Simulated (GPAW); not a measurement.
Two runs for the Be K edge of atom 1 in Be (Im-3m). Run A: GPAW, LDA, excited-electron core hole (neutral cell), 27-atom cell with 6.5 Å between holes, 6×6×6 k points, dipole transitions, Gaussian full width 0.9 eV up to 4 eV, rising linearly to 3.5 eV at 25 eV. Run B differs in one choice.

Energy from the lowest empty level; intensity scaled to a mean of 1 over the first 20 eV:

| E (eV) | A | B |
| --- | --- | --- |
| -2.0 | 0.00 | 0.00 |
| -1.0 | 0.01 | 0.00 |
| 0.0 | 0.73 | 0.42 |
| 1.0 | 1.16 | 0.97 |
| 2.0 | 0.84 | 1.10 |
| 3.0 | 0.97 | 2.00 |
| 4.0 | 1.46 | 2.06 |
| 5.0 | 1.51 | 1.32 |
| 6.0 | 1.15 | 0.50 |
| 7.0 | 1.07 | 0.56 |
| 8.0 | 1.17 | 0.92 |
| 9.0 | 1.20 | 1.18 |
| 10.0 | 1.47 | 1.17 |
| 11.0 | 1.59 | 1.07 |
| 12.0 | 1.17 | 1.27 |
| 13.0 | 0.91 | 1.64 |
| 14.0 | 0.97 | 1.68 |
| 15.0 | 1.00 | 1.20 |
| 16.0 | 0.76 | 0.54 |
| 17.0 | 0.47 | 0.19 |
| 18.0 | 0.29 | 0.11 |
| 19.0 | 0.20 | 0.11 |
| 20.0 | 0.17 | 0.15 |
| 21.0 | 0.20 | 0.22 |
| 22.0 | 0.26 | 0.32 |
| 23.0 | 0.34 | 0.44 |
| 24.0 | 0.45 | 0.56 |
| 25.0 | 0.55 | 0.66 |
| 26.0 | 0.60 | 0.68 |

This is not the structure that Be takes at ambient pressure and room temperature (hexagonal, No. 194); it is a model or a phase of other conditions.

Q: What was changed?
a) the broadening
b) the volume of the cell
c) the size of the supercell
d) the plane-wave cutoff

(c): run B changes the supercell atoms from 27 to 3, and the k mesh follows the cell. The scaled spectrum changes by 42 % r.m.s. Another feature, at 3.4 eV (2.13), becomes the highest below 16 eV; the one at 10.7 eV (1.63) is now at 9.5 eV (1.20). Other settings could leave a like mark; this is the one that was changed.

Measured cost of the runs behind these results (GPAW, LDA, Be, cutoff 430 eV), all on 4 MPI ranks of Arm Neoverse V1, shared host:

| run | atoms | k-mesh | spectrum's k-mesh | empty bands | core hole | wall time |
| --- | --- | --- | --- | --- | --- | --- |
| SCF | 1 | 14×14×14 | – | – | – | 3.1 s |
| core-level spectrum | 27 | 5×5×5 | 6×6×6 | 129 | XCH | 2.3 min |
| core-level spectrum (altered settings) | 3 | 10×10×10 | 13×13×13 | 17 | XCH | 22 s |

[Hosts, paths, dates, database ids (printed as entryN), source tags and the programs' standing remarks are cut or masked in the printed files.]

[Lists of maxima count a maximum above −3 eV only where it reaches 4 % of the highest in the window and stands out from its surroundings by 2 % of it (1.5 % where it reaches 55 %); shoulders and weaker maxima are passed over, and of the rest the first, up to two pre-edge ones and the few strongest are named.]
